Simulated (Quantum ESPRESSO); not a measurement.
# Collinear magnetic orders of MoSe2 with Quantum ESPRESSO, part 2 of 2

Does MoSe2 prefer parallel or opposed moments?

Quantum ESPRESSO 7.5; PBEsol with U = 2 eV on Mo d (ortho-atomic projectors); plane waves with GBRV 1.5 PBEsol potentials, no spin-orbit coupling.

So far: The starting structure; Run 1 (ferro ++).

The database entry behind the starting cell has ideal inner coordinates that were not refined, so it need not match the best structure at ambient conditions.

### 3. Run 2, typed as antiferro q=(0,1/2,0) +−+−

This order needs a doubled cell of 12 atoms. The wavevector q is in fractions of the reciprocal vectors of the crystal's primitive cell, as the cells of these inputs are built from it; moments change sign between cells as cos(2π q·R).

pw.in reads:

```
&CONTROL
  calculation = 'scf'
  prefix = 'pwscf'
  outdir = './tmp'
  pseudo_dir = './pseudo'
  disk_io = 'nowf'
/
&SYSTEM
  ibrav = 0
  celldm(1) = 8
  nat = 12
  ntyp = 3
  ecutwfc = 40
  ecutrho = 280
  nbnd = 68
  occupations = 'smearing'
  smearing = 'fd'
  degauss = 0.00367493
  nspin = 2
  starting_magnetization(1) = 0.1429
  starting_magnetization(2) = -0.1429
  starting_magnetization(3) = 0
/
&ELECTRONS
  conv_thr = 2.4d-08
  electron_maxstep = 150
  mixing_beta = 0.3
/
ATOMIC_SPECIES
Mo1    95.9500 mo_pbesol_v1.uspp.F.UPF
Mo2    95.9500 mo_pbesol_v1.uspp.F.UPF
Se     78.9710 se_pbesol_v1.uspp.F.UPF
CELL_PARAMETERS alat
   0.7766774372212    0.0000000000000    0.0000000000000
  -0.7766774372212    1.3452447823391    0.0000000000000
   0.0000000000000    0.0000000000000    3.0471833759591
ATOMIC_POSITIONS crystal
Mo1     0.3333333333    0.3333333334    0.2500000000
Mo2     0.3333333333    0.8333333333    0.2500000000
Mo1     0.6666666667    0.1666666666    0.7500000000
Mo2     0.6666666667    0.6666666666    0.7500000000
Se      0.3333333333    0.3333333334    0.6250000000
Se      0.3333333333    0.8333333333    0.6250000000
Se      0.6666666667    0.1666666666    0.1250000000
Se      0.6666666667    0.6666666666    0.1250000000
Se      0.3333333333    0.3333333334    0.8750000000
Se      0.3333333333    0.8333333333    0.8750000000
Se      0.6666666667    0.1666666666    0.3750000000
Se      0.6666666667    0.6666666666    0.3750000000
K_POINTS automatic
10 5 2 0 0 0
HUBBARD {ortho-atomic}
U Mo1-4d 2.0000
U Mo2-4d 2.0000
```

Launch:

```
OMP_NUM_THREADS=1 mpirun -n 4 pw.x -nk 4 -in pw.in > pw.out
```

What it wrote:

```text
[banner, memory and clock lines left out]
Program PWSCF v.7.5 starts

     Message from routine setup:
     using ibrav=0 with symmetry is DISCOURAGED, use correct ibrav instead

     bravais-lattice index     =            0
     lattice parameter (alat)  =       8.0000  a.u.
     unit-cell volume          =    1630.0861 (a.u.)^3
     number of atoms/cell      =           12
     number of atomic types    =            3
     number of electrons       =       104.00
     number of Kohn-Sham states=           68
     kinetic-energy cutoff     =      40.0000  Ry
     charge density cutoff     =     280.0000  Ry
     scf convergence threshold =      2.4E-08
     mixing beta               =       0.3000
     number of iterations used =            8  plain     mixing
     Exchange-correlation= SLA  PW   PSX  PSC
                           (   1   4  10   8   0   0   0)
     Hubbard projectors: ortho-atomic
     Hubbard parameters of DFT+U (Dudarev formulation) in eV:
     U(Mo1-4d) =  2.0000
     U(Mo2-4d) =  2.0000

     Internal variables: lda_plus_u =T, lda_plus_u_kind = 0

     Internal variables: orbital_resolved =F, hub_pot_fix =F, apply_U = F

     celldm(1)=   8.000000  celldm(2)=   0.000000  celldm(3)=   0.000000
     celldm(4)=   0.000000  celldm(5)=   0.000000  celldm(6)=   0.000000

     crystal axes: (cart. coord. in units of alat)
               a(1) = (   0.776677   0.000000   0.000000 )
               a(2) = (  -0.776677   1.345245   0.000000 )
               a(3) = (   0.000000   0.000000   3.047183 )

     reciprocal axes: (cart. coord. in units 2 pi/alat)
               b(1) = (  1.287536  0.743359 -0.000000 )
               b(2) = (  0.000000  0.743359  0.000000 )
               b(3) = (  0.000000 -0.000000  0.328172 )

     PseudoPot. # 1 for Mo read from file:
     mo_pbesol_v1.uspp.F.UPF
     Pseudo is Ultrasoft + core correction, Zval = 14.0

     PseudoPot. # 2 for Mo read from file:
     mo_pbesol_v1.uspp.F.UPF
     Pseudo is Ultrasoft + core correction, Zval = 14.0

     PseudoPot. # 3 for Se read from file:
     se_pbesol_v1.uspp.F.UPF
     Pseudo is Ultrasoft + core correction, Zval =  6.0

     atomic species   valence    mass     pseudopotential
     Mo1              14.00    95.95000     Mo( 1.00)
     Mo2              14.00    95.95000     Mo( 1.00)
     Se                6.00    78.97100     Se( 1.00)

     Starting magnetic structure
     atomic species   magnetization
     Mo1             0.143
     Mo2            -0.143
     Se              0.000

      8 Sym. Ops., with inversion, found ( 6 have fractional translation)

   Cartesian axes

     site n.     atom                  positions (alat units)
         1        Mo1    tau(   1) = (  -0.0000000   0.4484149   0.7617958  )
         2        Mo2    tau(   2) = (  -0.3883387   1.1210373   0.7617958  )
         3        Mo1    tau(   3) = (   0.3883387   0.2242075   2.2853875  )
         4        Mo2    tau(   4) = (   0.0000000   0.8968299   2.2853875  )
         5        Se     tau(   5) = (  -0.0000000   0.4484149   1.9044896  )
         6        Se     tau(   6) = (  -0.3883387   1.1210373   1.9044896  )
         7        Se     tau(   7) = (   0.3883387   0.2242075   0.3808979  )
         8        Se     tau(   8) = (   0.0000000   0.8968299   0.3808979  )
         9        Se     tau(   9) = (  -0.0000000   0.4484149   2.6662855  )
        10        Se     tau(  10) = (  -0.3883387   1.1210373   2.6662855  )
        11        Se     tau(  11) = (   0.3883387   0.2242075   1.1426938  )
        12        Se     tau(  12) = (   0.0000000   0.8968299   1.1426938  )

     number of k points=    36  Fermi-Dirac smearing, width (Ry)=  0.0037
                       cart. coord. in units 2pi/alat
        k(    1) = (   0.0000000   0.0000000   0.0000000), wk =   0.0100000
        k(    2) = (   0.0000000   0.0000000  -0.1640860), wk =   0.0100000
        k(    3) = (   0.0000000   0.1486718   0.0000000), wk =   0.0200000
        k(    4) = (   0.0000000   0.1486718  -0.1640860), wk =   0.0200000
        k(    5) = (   0.0000000   0.2973437   0.0000000), wk =   0.0200000
        [... 31 further k-points ...]

     Dense  grid:   129001 G-vectors     FFT dimensions: (  36,  72, 144)

     Smooth grid:    55817 G-vectors     FFT dimensions: (  25,  54, 100)

     Generating pointlists ...
     new r_m :   0.2427 (alat units)  1.9416 (a.u.) for type    1
     new r_m :   0.2427 (alat units)  1.9416 (a.u.) for type    2
     new r_m :   0.2427 (alat units)  1.9416 (a.u.) for type    3

     Initial potential from superposition of free atoms

     starting charge     103.9956, renormalised to     104.0000

     STARTING HUBBARD OCCUPATIONS:

     =================== HUBBARD OCCUPATIONS ===================
     ------------------------ ATOM    1 ------------------------
     Tr[ns(  1)] (up, down, total) =   4.00000  0.00000  4.00000
     Atomic magnetic moment for atom   1 =   4.00000
     [... lines left out ...]
     ------------------------ ATOM    2 ------------------------
     Tr[ns(  2)] (up, down, total) =   0.00000  4.00000  4.00000
     Atomic magnetic moment for atom   2 =  -4.00000
     [... lines left out ...]
     ------------------------ ATOM    3 ------------------------
     Tr[ns(  3)] (up, down, total) =   4.00000  0.00000  4.00000
     Atomic magnetic moment for atom   3 =   4.00000
     [... lines left out ...]
     ------------------------ ATOM    4 ------------------------
     Tr[ns(  4)] (up, down, total) =   0.00000  4.00000  4.00000
     Atomic magnetic moment for atom   4 =  -4.00000
     [... lines left out ...]
     Number of occupied Hubbard levels =   16.0000

     Atomic wfc used for Hubbard projectors are orthogonalized

     Starting wfcs are   84 randomized atomic wfcs

     Self-consistent Calculation

     iteration #  1     ecut=    40.00 Ry     beta= 0.30
     Davidson diagonalization with overlap
     ethr =  1.00E-02,  avg # of iterations =  2.0

     =================== HUBBARD OCCUPATIONS ===================
     ------------------------ ATOM    1 ------------------------
     Tr[ns(  1)] (up, down, total) =   3.37602  1.98018  5.35620
     Atomic magnetic moment for atom   1 =   1.39584
     [... lines left out ...]
     ------------------------ ATOM    2 ------------------------
     Tr[ns(  2)] (up, down, total) =   1.98021  3.37602  5.35623
     Atomic magnetic moment for atom   2 =  -1.39581
     [... lines left out ...]
     ------------------------ ATOM    3 ------------------------
     Tr[ns(  3)] (up, down, total) =   3.37602  1.98018  5.35620
     Atomic magnetic moment for atom   3 =   1.39584
     [... lines left out ...]
     ------------------------ ATOM    4 ------------------------
     Tr[ns(  4)] (up, down, total) =   1.98021  3.37602  5.35623
     Atomic magnetic moment for atom   4 =  -1.39581
     [... lines left out ...]
     Number of occupied Hubbard levels =   21.4249

     Threshold (ethr) on eigenvalues was too large:
     Diagonalizing with lowered threshold

     Davidson diagonalization with overlap
     ethr =  5.76E-04,  avg # of iterations =  1.1

     negative rho (up, down):  7.662E-06 7.674E-06

     total energy              =    -903.44779634 Ry
     estimated scf accuracy    <       0.63731343 Ry

     total magnetization       =    -0.00 Bohr mag/cell
     absolute magnetization    =     6.51 Bohr mag/cell

     iteration #  2     ecut=    40.00 Ry     beta= 0.30
     Davidson diagonalization with overlap
     ethr =  6.13E-04,  avg # of iterations =  2.0

     negative rho (up, down):  4.485E-05 4.486E-05

     total energy              =    -903.58471864 Ry
     estimated scf accuracy    <       0.30904173 Ry

     total magnetization       =    -0.00 Bohr mag/cell
     absolute magnetization    =     4.21 Bohr mag/cell

     [... further iterations left out ...]

     iteration # 15     ecut=    40.00 Ry     beta= 0.30
     Davidson diagonalization with overlap
     ethr =  3.01E-10,  avg # of iterations =  3.5

     total energy              =    -903.68069045 Ry
     estimated scf accuracy    <       0.00000006 Ry

     total magnetization       =    -0.00 Bohr mag/cell
     absolute magnetization    =     0.00 Bohr mag/cell

     iteration # 16     ecut=    40.00 Ry     beta= 0.30
     Davidson diagonalization with overlap
     ethr =  6.06E-11,  avg # of iterations =  4.3

     Magnetic moment per site  (integrated on atomic sphere of radius R)
     atom   1 (R=0.243)  charge= 11.0494  magn= -0.0003
     atom   2 (R=0.243)  charge= 11.0495  magn=  0.0003
     atom   3 (R=0.243)  charge= 11.0494  magn= -0.0003
     atom   4 (R=0.243)  charge= 11.0495  magn=  0.0003
     atom   5 (R=0.243)  charge=  3.7619  magn=  0.0000
     atom   6 (R=0.243)  charge=  3.7619  magn= -0.0000
     atom   7 (R=0.243)  charge=  3.7619  magn=  0.0000
     atom   8 (R=0.243)  charge=  3.7619  magn= -0.0000
     atom   9 (R=0.243)  charge=  3.7619  magn=  0.0000
     atom  10 (R=0.243)  charge=  3.7619  magn= -0.0000
     atom  11 (R=0.243)  charge=  3.7619  magn=  0.0000
     atom  12 (R=0.243)  charge=  3.7619  magn= -0.0000

     End of self-consistent calculation

     =================== HUBBARD OCCUPATIONS ===================
     ------------------------ ATOM    1 ------------------------
     Tr[ns(  1)] (up, down, total) =   2.56519  2.56556  5.13075
     Atomic magnetic moment for atom   1 =  -0.00036
     [... lines left out ...]
     ------------------------ ATOM    2 ------------------------
     Tr[ns(  2)] (up, down, total) =   2.56560  2.56524  5.13085
     Atomic magnetic moment for atom   2 =   0.00036
     [... lines left out ...]
     ------------------------ ATOM    3 ------------------------
     Tr[ns(  3)] (up, down, total) =   2.56519  2.56556  5.13075
     Atomic magnetic moment for atom   3 =  -0.00036
     [... lines left out ...]
     ------------------------ ATOM    4 ------------------------
     Tr[ns(  4)] (up, down, total) =   2.56560  2.56524  5.13085
     Atomic magnetic moment for atom   4 =   0.00036
     [... lines left out ...]
     Number of occupied Hubbard levels =   20.5232

     [... lines left out ...]
     the Fermi energy is    10.9525 ev

!    total energy              =    -903.68069055 Ry
     estimated scf accuracy    <       0.00000001 Ry
     smearing contrib. (-TS)   =      -0.00000076 Ry
     internal energy E=F+TS    =    -903.68068979 Ry

     The total energy is F=E-TS. E is the sum of the following terms:
     one-electron contribution =    -364.89576410 Ry
     hartree contribution      =     227.18586703 Ry
     xc contribution           =    -312.84201188 Ry
     ewald contribution        =    -453.86066991 Ry
     Hubbard energy            =       0.73188906 Ry

     total magnetization       =    -0.00 Bohr mag/cell
     absolute magnetization    =     0.00 Bohr mag/cell

     convergence has been achieved in  16 iterations
```

The job ended after 14 min (4 MPI ranks of Intel Xeon at 2.50GHz (Skylake/Cascade Lake), shared host; peak memory 1.7 GiB).

Spin moment in the atom's sphere by atom:

```
atom  spin moment in the atom's sphere (μB)
 Mo1                                -0.0003
 Mo2                                 0.0003
 Mo3                                -0.0003
 Mo4                                 0.0003
 Se5                                 0.0000
 Se6                                 0.0000
 Se7                                 0.0000
 Se8                                 0.0000
 Se9                                 0.0000
Se10                                 0.0000
Se11                                 0.0000
Se12                                 0.0000
```

This step gave:

```yaml
smearing_term_ts: 1.04e-5 eV
magnetization: 0 μB
absolute_magnetization: 0 μB
final_state: non-magnetic
```

### 4. The states side by side

An order is kept where moments of 0.15 μB or more survive with the typed signs; meshes match where a doubled cell samples the same k points as the first cell.

Orders:

```
                     start   final state  typed order kept  energy over the lowest (meV a seeded atom)  largest site moment (μB)  net moment (μB a cell of the first run)  mesh matched  CPU time (s)
                  ferro ++  non-magnetic                no                                           0                         0                                        0           yes         466.6
antiferro q=(0,1/2,0) +-+-  non-magnetic                no                                           0                         0                                        0           yes          2950
```

### 5. Occupations of the corrected shells in the lowest state

Occupations of the Hubbard shells:

```
block  type  shell  spin  electrons             occupation numbers
    1    Mo     4d    up      2.565  0.486 0.486 0.513 0.513 0.567
    1    Mo     4d  down      2.565  0.486 0.486 0.513 0.513 0.567
    2    Mo     4d    up      2.565  0.486 0.486 0.513 0.513 0.567
    2    Mo     4d  down      2.565  0.486 0.486 0.513 0.513 0.567
```

### 6. Outcome

```yaml
lowest_state_found: non-magnetic (from ferro ++ and antiferro q=(0,1/2,0) +-+-)
largest_site_moment: 0 μB
```

**Reading.** The lowest state carries no moment, and no start kept one. Only these 2 starts were compared; other wavevectors, canted and longer-period orders were not.

[Logs and program files are shortened in this print: banners, set-up blocks, solver, clock and traceback lines can be left out without a mark of their own.]

[Logs are printed without paths, hosts, clocks, repeated set-up lines and the standing remarks that a program may print on its own settings, such as how far it seeks lower states.]

[Hosts, paths, dates, database ids (printed as entryN), source tags and the programs' standing remarks are cut or masked in the printed files.]

[Where a cell is said to come from a database of computed structures, the database is the Materials Project.]
